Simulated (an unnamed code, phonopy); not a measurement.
# Calculated records

```json
{"subject": "Grüneisen parameters and expansion of TaC (Fm-3m)", "lattice_ang": [[-0.0, 2.2069, 2.2069], [2.2069, 0.0, 2.2069], [2.2069, 2.2069, 0.0]], "atoms": [["Ta", 0.0, 1.0, 1.0], ["C", 0.5, 0.5, 0.5]], "method": "DFT LDA, scalar-relativistic, plane waves, PAW; PAW set soft_1", "program": "unnamed code and phonopy 4.10.0", "settings_of_one_run": "cutoff 420 eV, 16×16×16 k-mesh, Methfessel-Paxton occupations, smearing width 0.2 eV, search for lower states off, 4×4×4 q-mesh, PAW set soft 1", "cost": "14 runs, 14 min in all on 8 threads of Arm Neoverse V1, shared host (the runs of this entry)", "notes": "The database entry behind the starting cell differs from later determinations by our own check (0.1 to 0.3 % short, probably kX units). The fit leaves out the electrons’ free energy, which adds to C_P and to the expansion of a metal at high temperature.", "results": {"volume_expansion_coefficient_at_300_k": "15.4 1e-6/K", "isothermal_bulk_modulus_at_300_k": "346.7 GPa", "c_p_at_300_k": "18.33 J/mol-atom/K", "grueneisen_parameter_at_300_k": "1.918", "mean_mode_grueneisen_parameter_at_300_k": "1.88"}}
```

[Logs are printed without paths, hosts, clocks, repeated set-up lines and the standing remarks that a program may print on its own settings, such as how far it seeks lower states.]

[Hosts, paths, dates, database ids (printed as entryN), source tags and the programs' standing remarks are cut or masked in the printed files.]

[A step with changed settings may run another functional than the one named; its input shows which.]
